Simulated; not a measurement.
# The vacancy V_O (site 1) in CaAl2SiO6 (C2) at charge −1

One charge state (−1) of a vacancy in CaAl2SiO6 (C2), run in a cell of 80 host atoms with 1 O taken out.

Calculated with an electronic-structure code; plane-wave PAW DFT, PBEsol; relaxation and single points of a defect supercell at fixed charge in a uniform background.

**1. The starting structure**

The cell holds 79 atoms: 8 Ca, 16 Al, 8 Si and 47 O. Its edges and angles: a = 10.110 Å, b = 9.623 Å, c = 12.923 Å, α = 50.7°, β = 62.5°, γ = 81.8°. It derives from CaAl2SiO6 (space group C2). Nearest the centre at fractional (0.342, 0.521, 0.574): Al10 at 1.76 Å, Al22 at 1.89 Å, Al20 at 1.98 Å, Ca1 at 2.37 Å, O57 at 2.51 Å, O46 at 2.63 Å, O61 at 2.70 Å, O51 at 2.72 Å. The cell carries charge −1.

The host's dielectric constants go in as inputs: principal values (3.15, 3.19, 3.29) for the electrons alone, (9.52, 8.94, 9.96) with the ions, from a response run on this crystal (DFPT, PBEsol) at that run's own cell.

The cell's shortest repeat is 9.6 Å.

The run is spin-polarised, with the moment locked to 1 μB.

**2. Geometry, PBEsol**

Each atom starts 0.05 Å or so off its site in a random direction. Forces are taken at one point at (¼, ¼, ¼). The cell holds 1 electron more than the neutral one, with a uniform background that keeps it neutral on the whole. The electron count is odd, so at least one spin is unpaired; this run locks the moment at 1 μB.

qm1_M1.relax/input.yaml reads:

```yaml
crystal:
  lattice:
    - [-1.45684104, 8.62266297, 5.07281174]
    - [8.16835368, 0.0, 5.08653488]
    - [9.62519472, 8.62266297, 0.01372314]
  atoms:
    - { symbol: Ca, position: [0.34408007, 0.65591993, 0.34408007] }
    - { symbol: Ca, position: [0.34408007, 0.65591993, 0.84408007] }
    - { symbol: Ca, position: [0.84408007, 0.15591993, 0.34408007] }
    - { symbol: Ca, position: [0.84408007, 0.15591993, 0.84408007] }
    - { symbol: Ca, position: [0.40596147, 0.09403853, 0.40596147] }
    - { symbol: Ca, position: [0.40596147, 0.09403853, 0.90596147] }
    - { symbol: Ca, position: [0.90596147, 0.59403853, 0.40596147] }
    - { symbol: Ca, position: [0.90596147, 0.59403853, 0.90596147] }
    - { symbol: Al, position: [0.28875168, 0.67362881, 0.11146309] }
    - { symbol: Al, position: [0.28875168, 0.67362881, 0.61146309] }
    - { symbol: Al, position: [0.78875168, 0.17362881, 0.11146309] }
    - { symbol: Al, position: [0.78875168, 0.17362881, 0.61146309] }
    - { symbol: Al, position: [0.11146309, 0.92615642, 0.28875168] }
    - { symbol: Al, position: [0.11146309, 0.92615642, 0.78875168] }
    - { symbol: Al, position: [0.61146309, 0.42615642, 0.28875168] }
    - { symbol: Al, position: [0.61146309, 0.42615642, 0.78875168] }
    - { symbol: Al, position: [0.04438819, 0.95561181, 0.04438819] }
    - { symbol: Al, position: [0.04438819, 0.95561181, 0.54438819] }
    - { symbol: Al, position: [0.54438819, 0.45561181, 0.04438819] }
    - { symbol: Al, position: [0.54438819, 0.45561181, 0.54438819] }
    - { symbol: Al, position: [0.20509845, 0.29490155, 0.20509845] }
    - { symbol: Al, position: [0.20509845, 0.29490155, 0.70509845] }
    - { symbol: Al, position: [0.70509845, 0.79490155, 0.20509845] }
    - { symbol: Al, position: [0.70509845, 0.79490155, 0.70509845] }
    - { symbol: Si, position: [0.45995899, 0.07301229, 0.13629633] }
    - { symbol: Si, position: [0.45995899, 0.07301229, 0.63629633] }
    - { symbol: Si, position: [0.95995899, 0.57301229, 0.13629633] }
    - { symbol: Si, position: [0.95995899, 0.57301229, 0.63629633] }
    - { symbol: Si, position: [0.13629633, 0.33073239, 0.45995899] }
    - { symbol: Si, position: [0.13629633, 0.33073239, 0.95995899] }
    - { symbol: Si, position: [0.63629633, 0.83073239, 0.45995899] }
    - { symbol: Si, position: [0.63629633, 0.83073239, 0.95995899] }
    - { symbol: O, position: [0.34225747, 0.52111072, 0.074225] }
    - { symbol: O, position: [0.34225747, 0.52111072, 0.574225] }
    - { symbol: O, position: [0.84225747, 0.02111072, 0.074225] }
    - { symbol: O, position: [0.84225747, 0.02111072, 0.574225] }
    - { symbol: O, position: [0.21563024, 0.85939904, 0.01263159] }
    - { symbol: O, position: [0.21563024, 0.85939904, 0.51263159] }
    - { symbol: O, position: [0.71563024, 0.35939904, 0.01263159] }
    - { symbol: O, position: [0.71563024, 0.35939904, 0.51263159] }
    - { symbol: O, position: [0.17532532, 0.54854962, 0.30954356] }
    - { symbol: O, position: [0.17532532, 0.54854962, 0.80954356] }
    - { symbol: O, position: [0.67532532, 0.04854962, 0.30954356] }
    - { symbol: O, position: [0.67532532, 0.04854962, 0.80954356] }
    - { symbol: O, position: [0.074225, 0.06240681, 0.34225747] }
    - { symbol: O, position: [0.074225, 0.06240681, 0.84225747] }
    - { symbol: O, position: [0.574225, 0.56240681, 0.34225747] }
    - { symbol: O, position: [0.574225, 0.56240681, 0.84225747] }
    - { symbol: O, position: [0.01263159, 0.91233913, 0.21563024] }
    - { symbol: O, position: [0.01263159, 0.91233913, 0.71563024] }
    - { symbol: O, position: [0.51263159, 0.41233913, 0.21563024] }
    - { symbol: O, position: [0.51263159, 0.41233913, 0.71563024] }
    - { symbol: O, position: [0.30954356, 0.9665815, 0.17532532] }
    - { symbol: O, position: [0.30954356, 0.9665815, 0.67532532] }
    - { symbol: O, position: [0.80954356, 0.4665815, 0.17532532] }
    - { symbol: O, position: [0.80954356, 0.4665815, 0.67532532] }
    - { symbol: O, position: [0.40626962, 0.211244, 0.17608095] }
    - { symbol: O, position: [0.40626962, 0.211244, 0.67608095] }
    - { symbol: O, position: [0.90626962, 0.711244, 0.17608095] }
    - { symbol: O, position: [0.90626962, 0.711244, 0.67608095] }
    - { symbol: O, position: [0.03524197, 0.40859294, 0.23051285] }
    - { symbol: O, position: [0.03524197, 0.40859294, 0.73051285] }
    - { symbol: O, position: [0.53524197, 0.90859294, 0.23051285] }
    - { symbol: O, position: [0.53524197, 0.90859294, 0.73051285] }
    - { symbol: O, position: [0.07278592, 0.69155095, 0.45349775] }
    - { symbol: O, position: [0.07278592, 0.69155095, 0.95349775] }
    - { symbol: O, position: [0.57278592, 0.19155095, 0.45349775] }
    - { symbol: O, position: [0.57278592, 0.19155095, 0.95349775] }
    - { symbol: O, position: [0.17608095, 0.20640544, 0.40626962] }
    - { symbol: O, position: [0.17608095, 0.20640544, 0.90626962] }
    - { symbol: O, position: [0.67608095, 0.70640544, 0.40626962] }
    - { symbol: O, position: [0.67608095, 0.70640544, 0.90626962] }
    - { symbol: O, position: [0.23051285, 0.32565224, 0.03524197] }
    - { symbol: O, position: [0.23051285, 0.32565224, 0.53524197] }
    - { symbol: O, position: [0.73051285, 0.82565224, 0.03524197] }
    - { symbol: O, position: [0.73051285, 0.82565224, 0.53524197] }
    - { symbol: O, position: [0.45349775, 0.78216538, 0.07278592] }
    - { symbol: O, position: [0.45349775, 0.78216538, 0.57278592] }
    - { symbol: O, position: [0.95349775, 0.28216538, 0.07278592] }
    - { symbol: O, position: [0.95349775, 0.28216538, 0.57278592] }
  supercell: [1, 1, 1]
  defects: [{ vacancy: 33 }]
total_charge: -1
basis:
  ecutwfc: 420
  xc_grid: 2
hamiltonian:
  xc: pbesol
  pseudopotentials: { kind: paw, paw: { folder: soft_1 }, xc_functional: pbe }
kpoints:
  mp_grid: { grid: [1, 1, 1], shift: [0.25, 0.25, 0.25] }
magnetization:
  spin_polarized: true
  initial_magnetization: 1
  spin_locking: { lock_magnetization: hard }
scf:
  occupations: { method: fixed }
  max_iter: 80
output:
  forces: true
  charged_corrections:
    epsilon: [[3.17, 0.0, 0.05], [0.0, 3.19, 0.0], [0.05, 0.0, 3.27]]
    static_epsilon: [9.52, 8.94, 9.96]
relax:
  f_tol: 0.02
  max_steps: 80
  random_displacement: { amplitude: 0.05, seed: 7705 }
checkpoint:
  write: "../qm1_M1.relax.run"
  compress: false
  write_wavefunctions: true
  write_every: 100000
```

On the command line:

```console
dft run input.yaml --threads 4 --pin off --max-ram 7536MiB --backend cpu --events-out ev --progress --plain --runs-dir out
```

Numbers of over 12 decimals in the logs are rounded to 6 here.

Log:

```text
[... repeated set-up lines and file paths are left out, and long positions are rounded to six places ...]
Engine: dft, aarch64-unknown-linux-gnu
Pseudopotentials: kind: paw
Pseudopotential: Ca, paw, valence charge 10, recommended cutoff 420 eV (normal), soft_1/Ca.paw
Pseudopotential: Al, paw, valence charge 3, recommended cutoff 420 eV (normal), soft_1/Al.paw
Pseudopotential: Si, paw, valence charge 4, recommended cutoff 420 eV (normal), soft_1/Si.paw
Pseudopotential: O, paw, valence charge 6, recommended cutoff 420 eV (normal), soft_1/O.paw
Functional definition: PBEsol
  exchange = pbesol_x
  correlation = pbesol_c
Crystal: 79 atoms, lattice volume = 842.379 Å³
Basis set: ecut = 420 eV, 16435 PW (Γ), exchange–correlation on 144×144×180 points (8 copies of the dense FFT grid, shifted against one another)
Bands: 301, of which v1, the nominal top of the filled ones, is band 222 counted from 1 (221 counted from 0)
Symmetry: 1 space group operations
k-points: 1
Non-local potential: Ca, projectors of the file, l = 0: 3, l = 1: 2, l = 2: 2
Non-local potential: Al, projectors of the file, l = 0: 2, l = 1: 2, l = 2: 1
Non-local potential: Si, projectors of the file, l = 0: 2, l = 1: 2, l = 2: 1
Non-local potential: O, projectors of the file, l = 0: 2, l = 1: 2, l = 2: 1
PAW form: soft (Blöchl's): semilocal exchange-correlation on the pseudo side does not see the compensation charge
PAW frozen core: Ca, regenerated for the run's functional, and the local potential with it (the file was generated under x = pbe(κ = 0.804, μ = 0.219515), c = pbe(β = 0.066725))
PAW frozen core: Al, regenerated for the run's functional, and the local potential with it (the file was generated under x = pbe(κ = 0.804, μ = 0.219515), c = pbe(β = 0.066725))
PAW frozen core: Si, regenerated for the run's functional, and the local potential with it (the file was generated under x = pbe(κ = 0.804, μ = 0.219515), c = pbe(β = 0.066725))
PAW frozen core: O, regenerated for the run's functional, and the local potential with it (the file was generated under x = pbe(κ = 0.804, μ = 0.219515), c = pbe(β = 0.066725))
PAW one-centre angular grid: Ca, 110 points (default); XC on 64 Gauss nodes
PAW one-centre angular grid: Al, 110 points (default); XC on 64 Gauss nodes
PAW one-centre angular grid: Si, 110 points (default); XC on 64 Gauss nodes
PAW one-centre angular grid: O, 110 points (default); XC on 64 Gauss nodes
Initial density: superposition of atomic densities (chi_scale 0.1, normalization cell, long waves kept (reshape's long-wave potential 0.25 eV rms))
Starting moments: Σ|m| = 1 μB on 79 of 79 sites
Initial wavefunctions: pseudopotential atomic-orbital guess
Functional: x = pbesol(κ = 0.804, μ = 0.123457), c = pbesol(β = 0.046)
SCF iter   1: F=—  HF=-54215.236025 eV  |F-HF|=—  |Δ(HF+E_count)|=         —  Δρ=4.70e-2 (↑4.70e-2 ↓4.41e-2)  dr2=1.12e2  dr2_m=3.52e-1  M=1.000 μB ∫|m|=1.039 μB  β_m=0.30  ethr=3.10e-3  ⟨swp⟩=9.0  Hψ=2000  notcnv=0  defer=152
preconditioner: auto → Resta (q_TF=auto, 2.451 Å⁻¹)  ε∞=3.7  [insulator: Δε(μ)=0.257 eV  Ē_g=15.092 eV  n_scr=198 (ndim 8)  ℏωp=24.9 eV  f_vac=0.000  ε∞_Penn≈3.7]
spin=Collinear: Resta preconditioning applied to the charge; magnetization (m = ρ↑ − ρ↓) channel mixes plain (no charge-response kernel on spin).
SCF iter   2: F=—  HF=-54193.895365 eV  |F-HF|=—  |Δ(HF+E_count)|=    2.13e1  Δρ=2.88e-2 (↑2.88e-2 ↓2.75e-2)  dr2=4.36e1  dr2_m=1.25e-1  M=1.000 μB ∫|m|=1.016 μB  β_m=0.49  ethr=3.10e-3  ⟨swp⟩=6.0  Hψ=1113  notcnv=0  defer=148
SCF iter   3: F=—  HF=-54182.010850 eV  |F-HF|=—  |Δ(HF+E_count)|=    1.19e1  Δρ=1.56e-2 (↑1.56e-2 ↓1.10e-2)  dr2=8.98e0  dr2_m=2.17e-1  M=1.000 μB ∫|m|=1.040 μB  β_m=0.47  ethr=3.10e-3  ⟨swp⟩=5.5  Hψ=1111  notcnv=0  defer=154
SCF iter   4: F=—  HF=-54180.602741 eV  |F-HF|=—  |Δ(HF+E_count)|=    1.41e0  Δρ=6.69e-3 (↑6.69e-3 ↓5.37e-3)  dr2=1.09e0  dr2_m=4.60e-2  M=1.000 μB ∫|m|=1.029 μB  β_m=0.65  ethr=2.03e-3  ⟨swp⟩=5.0  Hψ=876  notcnv=0  defer=155
SCF iter   5: F=—  HF=-54180.424220 eV  |F-HF|=—  |Δ(HF+E_count)|=   1.79e-1  Δρ=2.22e-3 (↑2.22e-3 ↓1.86e-3)  dr2=1.31e-1  dr2_m=3.19e-3  M=1.000 μB ∫|m|=1.035 μB  β_m=0.68  ethr=2.46e-4  ⟨swp⟩=4.0  Hψ=1074  notcnv=0  defer=155
SCF iter   6: F=—  HF=-54180.414665 eV  |F-HF|=—  |Δ(HF+E_count)|=   9.56e-3  Δρ=8.39e-4 (↑8.39e-4 ↓6.54e-4)  dr2=2.00e-2  dr2_m=7.89e-4  M=1.000 μB ∫|m|=1.042 μB  β_m=0.72  ethr=2.95e-5  ⟨swp⟩=5.0  Hψ=839  notcnv=0  defer=155
SCF iter   7: F=—  HF=-54180.414625 eV  |F-HF|=—  |Δ(HF+E_count)|=   3.99e-5  Δρ=5.26e-4 (↑5.26e-4 ↓3.70e-4)  dr2=7.65e-3  dr2_m=2.33e-4  M=1.000 μB ∫|m|=1.042 μB  β_m=0.71  ethr=4.51e-6  ⟨swp⟩=4.5  Hψ=847  notcnv=0  defer=155
SCF iter   8: F=—  HF=-54180.413989 eV  |F-HF|=—  |Δ(HF+E_count)|=   6.36e-4  Δρ=1.84e-4 (↑1.84e-4 ↓8.67e-5)  dr2=1.09e-3  dr2_m=4.36e-5  M=1.000 μB ∫|m|=1.042 μB  β_m=0.79  ethr=1.73e-6  ⟨swp⟩=4.0  Hψ=915  notcnv=0  defer=155
SCF iter   9: F=—  HF=-54180.413854 eV  |F-HF|=—  |Δ(HF+E_count)|=   1.34e-4  Δρ=9.28e-5 (↑9.28e-5 ↓5.30e-5)  dr2=2.61e-4  dr2_m=9.58e-6  M=1.000 μB ∫|m|=1.042 μB  β_m=0.74  ethr=2.46e-7  ⟨swp⟩=2.5  Hψ=987  notcnv=0  defer=155
SCF iter  10: F=—  HF=-54180.413809 eV  |F-HF|=—  |Δ(HF+E_count)|=   4.52e-5  Δρ=4.02e-5 (↑4.02e-5 ↓1.58e-5)  dr2=5.31e-5  dr2_m=2.39e-6  M=1.000 μB ∫|m|=1.042 μB  β_m=0.80  ethr=5.89e-8  ⟨swp⟩=3.0  Hψ=899  notcnv=0  defer=155
SCF iter  11: F=—  HF=-54180.413798 eV  |F-HF|=—  |Δ(HF+E_count)|=   1.10e-5  Δρ=1.47e-5 (↑1.47e-5 ↓1.10e-5)  dr2=6.25e-6  dr2_m=1.74e-7  M=1.000 μB ∫|m|=1.042 μB  β_m=0.78  ethr=2.26e-9  ⟨swp⟩=3.0  Hψ=1875  notcnv=0
SCF iter  12: F=-54180.413797 eV  HF=-54180.413797 eV  |F-HF|=2.44e-8  |Δ(HF+E_count)|=   1.12e-6  Δρ=2.84e-6 (↑2.84e-6 ↓2.71e-6)  dr2=2.28e-7  dr2_m=3.79e-9  M=1.000 μB ∫|m|=1.042 μB  ethr=1.41e-9  ⟨swp⟩=4.0  Hψ=1499  notcnv=0
SCF 1 converged in 12 iterations: F = -54180.413797 eV  dr2 = 2.28e-7
  greatest PAW one-centre occupation: 0.995 electrons in one spin orbital (limit 2), on the Ca atom at site 3 (counted from 0), in its partial waves of l = 0
relax step   1: F+E_penalty+E_count = -54180.41379715 eV  Δ(F+E_penalty+E_count) = +0.000e0 eV  max|allowed force component| = 3.227e0 eV/Å  Δτ_max = 0.0000 Å  (12 SCF iters, dr2 threshold 1.00e-5 eV, accepted)
[... the SCF cycles and remarks between the steps are left out from here to the last step ...]
relax step   2: F+E_penalty+E_count = -54181.92323345 eV  Δ(F+E_penalty+E_count) = -1.509e0 eV  max|allowed force component| = 2.041e0 eV/Å  Δτ_max = 0.1948 Å  (5 SCF iters, dr2 threshold 1.00e-4 eV, accepted)
relax step   3: F+E_penalty+E_count = -54182.74491994 eV  Δ(F+E_penalty+E_count) = -8.217e-1 eV  max|allowed force component| = 2.684e-1 eV/Å  Δτ_max = 0.0919 Å  (6 SCF iters, dr2 threshold 1.00e-4 eV, accepted)
relax step   4: F+E_penalty+E_count = -54182.74102656 eV  Δ(F+E_penalty+E_count) = +3.893e-3 eV  max|allowed force component| = 3.798e-1 eV/Å  Δτ_max = 0.0524 Å  (6 SCF iters, dr2 threshold 4.50e-6 eV, rejected (line search))
relax step   5: F+E_penalty+E_count = -54182.77783218 eV  Δ(F+E_penalty+E_count) = -3.291e-2 eV  max|allowed force component| = 3.310e-2 eV/Å  Δτ_max = 0.0260 Å  (8 SCF iters, accepted)
SCF iter   1: F=—  HF=-54182.780166 eV  |F-HF|=—  |Δ(HF+E_count)|=         —  Δρ=3.54e-4 (↑3.49e-4 ↓3.54e-4)  dr2=4.80e-3  dr2_m=1.97e-6  M=1.000 μB ∫|m|=1.041 μB  β_m=0.30  ethr=6.41e-6  ⟨swp⟩=5.0  Hψ=1181  notcnv=0  defer=155
SCF iter   2: F=—  HF=-54182.779297 eV  |F-HF|=—  |Δ(HF+E_count)|=   8.69e-4  Δρ=2.40e-4 (↑2.35e-4 ↓2.40e-4)  dr2=2.15e-3  dr2_m=9.31e-7  M=1.000 μB ∫|m|=1.041 μB  β_m=0.58  ethr=1.08e-6  ⟨swp⟩=1.0  Hψ=618  notcnv=0  defer=155
SCF iter   3: F=—  HF=-54182.778642 eV  |F-HF|=—  |Δ(HF+E_count)|=   6.55e-4  Δρ=5.39e-5 (↑5.28e-5 ↓5.39e-5)  dr2=7.62e-5  dr2_m=8.92e-8  M=1.000 μB ∫|m|=1.041 μB  β_m=0.63  ethr=4.85e-7  ⟨swp⟩=2.0  Hψ=887  notcnv=0  defer=154
SCF iter   4: F=—  HF=-54182.778635 eV  |F-HF|=—  |Δ(HF+E_count)|=   6.70e-6  Δρ=2.17e-5 (↑2.15e-5 ↓2.17e-5)  dr2=1.12e-5  dr2_m=1.77e-8  M=1.000 μB ∫|m|=1.041 μB  β_m=0.63  ethr=1.72e-8  ⟨swp⟩=2.0  Hψ=781  notcnv=0  defer=144
SCF iter   5: F=—  HF=-54182.778634 eV  |F-HF|=—  |Δ(HF+E_count)|=   1.00e-6  Δρ=5.72e-6 (↑5.53e-6 ↓5.72e-6)  dr2=7.81e-7  dr2_m=2.55e-9  M=1.000 μB ∫|m|=1.041 μB  β_m=0.72  ethr=2.53e-9  ⟨swp⟩=2.0  Hψ=789  notcnv=0  defer=144
SCF iter   6: F=—  HF=-54182.778634 eV  |F-HF|=—  |Δ(HF+E_count)|=   2.90e-7  Δρ=2.21e-6 (↑2.21e-6 ↓2.20e-6)  dr2=1.20e-7  dr2_m=2.55e-10  M=1.000 μB ∫|m|=1.041 μB  β_m=0.74  ethr=2.26e-11  ⟨swp⟩=4.0  Hψ=1633  notcnv=0
SCF iter   7: F=-54182.778634 eV  HF=-54182.778634 eV  |F-HF|=7.06e-9  |Δ(HF+E_count)|=   2.83e-8  Δρ=8.98e-7 (↑8.86e-7 ↓8.98e-7)  dr2=2.05e-8  dr2_m=4.26e-11  M=1.000 μB ∫|m|=1.041 μB  ethr=2.26e-11  ⟨swp⟩=3.0  Hψ=1384  notcnv=0
SCF 6 converged in 7 iterations: F = -54182.778634 eV  dr2 = 2.05e-8
relax step   6: F+E_penalty+E_count = -54182.77863444 eV  Δ(F+E_penalty+E_count) = -8.023e-4 eV  max|allowed force component| = 1.949e-2 eV/Å  Δτ_max = 0.0097 Å  (7 SCF iters, accepted)
NSCF: frozen V_eff on 1 k-points
the band table was solved once a step of the walk had ended and its energy, with any forces and stress, was formed, with the checks that follow a solve (2925 applications of the Hamiltonian). They found nothing against the state; [...]
SCF converged after 7 iterations
Stability checked in part: among states of this total moment the steps that led to this state did not find it unstable. No probe was made; neither looks for a lower state of another moment (fixed_total_moment; see scf.lower_state_search)
Magnetization: 1.0000 μB (222.0000 up, 221.0000 down)
Absolute magnetization: 1.0419 μB (∫|ρ↑−ρ↓|, with the PAW one-centre terms)
Spin contamination: 0.0005 ħ² per cell (⟨S²⟩ above its minimum at these occupations)
Per-site moments (μB) at R_I (Å): [(0.010128, 0.978362), (0.00736399, 0.979386), (0.00688295, 0.974098), [... 76 left out ...]
Free energy (F): -54182.778634 eV
Harris-Foulkes:  -54182.778634 eV  (|F-HF|=7.06e-9)
Internal energy: -54182.778634 eV  (E = F + TS)
E sigma→0 (E₀):  -54182.778634 eV
Fermi energy:    11.540974 (↑ 11.540974, ↓ 8.352858) eV
--- Per-component energies (eV) ---
  E_band       = -1080.530244
  E_kinetic    = 10860.702200
  E_local      = -22253.695490  (includes V_loc(G=0)·N_el)
  E_nonlocal   = 3538.031745
  E_hartree    = 7984.484956
  E_xc         = -5454.225107
  E_vxc        = -6476.623375  (∫ρ·V_xc dr)
  E_paw        = -25445.125293  (= ΣΔE_a)
  E_vpaw       = -2717.951891  (= ΣTr[D̂ρ^β])
  E_aug_tail   = 0.037400  (compensation charges beyond the density's cutoff)
  E_ewald      = -23416.156644
  E_core_change = 3.167598  (= ΣΔE_core)
  E_smearing   = -0.000000  (= −TS)
  E_closure    = 0.000000  (closes the sum)
  E_deformation_potential = -16.745007  (in the stress; not in F)
  Σ components = -54182.778634   (vs F -54182.778634, Δ=0.00e0)
--- Forces (eV/Å), atoms counted from 1 ---
  atom   1  Ca    -0.01395811     0.00732346     0.00414611
  atom   2  Ca    -0.01178906    -0.00089349     0.00027796
  [... 7 atoms left out ...]
  atom  10  Al     0.00020775     0.00081947    -0.00420772
  [... 9 atoms left out ...]
  atom  20  Al     0.00121342     0.00107904     0.00688816
  [... 1 atom left out ...]
  atom  22  Al     0.00277945    -0.00515467     0.00927497
  [... 23 atoms left out ...]
  atom  46  O      0.00277594    -0.00922900    -0.00221660
  [... 4 atoms left out ...]
  atom  51  O     -0.00297862     0.00913686    -0.00015291
  [... 5 atoms left out ...]
  atom  57  O      0.00048585     0.00341150    -0.00078970
  [... 3 atoms left out ...]
  atom  61  O      0.00421426    -0.00051157    -0.00812158
  [... 11 atoms left out ...]
  atom  73  O      0.00516261    -0.00316441    -0.00070453
  [... 3 atoms left out ...]
  atom  77  O      0.00114229     0.00214828    -0.00159528
  [... 2 atoms left out ...]
  max |Σ_I F_I| component: 4.32e-5 eV/Å
--- Charged-cell corrections in eV (Makov–Payne, q = -1.000 e, ε = [9.520, 8.940, 9.960]) ---
  F (periodic)     = -54182.778634  (uncorrected; the corrections below are reported, never added to it)
  E_corr1          = +0.231188  (monopole, q²α_M/2ε̄L, of the cell on which ε is isotropic)
  F Makov-Payne    = -54182.547446  (F + E_corr1; no measured alignment; for a localised charge, not one spread in a band: unchecked)
  no potential alignment in this run, which stands beside a crystal: run the host's input off dft write-host-input, and read the two finished runs by dft place-levels (neither reads a slab, a wire or a sheet, whose cell leaves a vacuum)
--- Band table (eV) ---
  k-point 0 ↑: bands = ["-31.0907", "-31.0594", "-31.0415", "-31.0261", [... 293 left out ...] "16.8258", "16.9131", "16.9638", "17.0085"]
  k-point 0 ↓: bands = ["-31.0788", "-31.0509", "-31.0307", "-31.0171", [... 293 left out ...] "16.8545", "16.9503", "17.0016", "17.0423"]
--- Relaxed structure (6 steps of the walk, 5 accepted, 0 SCFs on fresh bases) ---
  F+E_penalty+E_count = -54182.77863444 eV   max|allowed force component| = 1.949e-2 eV/Å
  atoms:
    - { symbol: Ca, position: [0.342548, 0.657460, 0.344823] }
    - { symbol: Ca, position: [0.344310, 0.657016, 0.840101] }
    [... 7 atoms left out ...]
    - { symbol: Al, position: [0.296398, 0.657548, 0.604138] }
    [... 9 atoms left out ...]
    - { symbol: Al, position: [0.552181, 0.454401, 0.542920] }
    [... 1 atom left out ...]
    - { symbol: Al, position: [0.201950, 0.297767, 0.706160] }
    [... 23 atoms left out ...]
    - { symbol: O, position: [0.570674, 0.559396, 0.347835] }
    [... 4 atoms left out ...]
    - { symbol: O, position: [0.510098, 0.411571, 0.715542] }
    [... 5 atoms left out ...]
    - { symbol: O, position: [0.407647, 0.218806, 0.672117] }
    [... 3 atoms left out ...]
    - { symbol: O, position: [0.026858, 0.402647, 0.736612] }
    [... 11 atoms left out ...]
    - { symbol: O, position: [0.233572, 0.331794, 0.533435] }
    [... 3 atoms left out ...]
    - { symbol: O, position: [0.454122, 0.779985, 0.572211] }
    [... 2 atoms left out ...]
```

The job ended after 4.5 min (4 threads of Arm Neoverse N1, shared host; peak memory 2.9 GiB).

[end of part 1 of 2]

[Logs are printed without paths, hosts, clocks, repeated set-up lines and the standing remarks that a program may print on its own settings, such as how far it seeks lower states.]

[Hosts, paths, dates, database ids (printed as entryN), source tags and the programs' standing remarks are cut or masked in the printed files.]

[A defect's name tells the site on which it was built; relaxed atoms can leave that site.]

[For some hosts the program warned that the k-mesh of the response run may be too coarse for force constants and the static dielectric constant; such warnings are not shown here.]
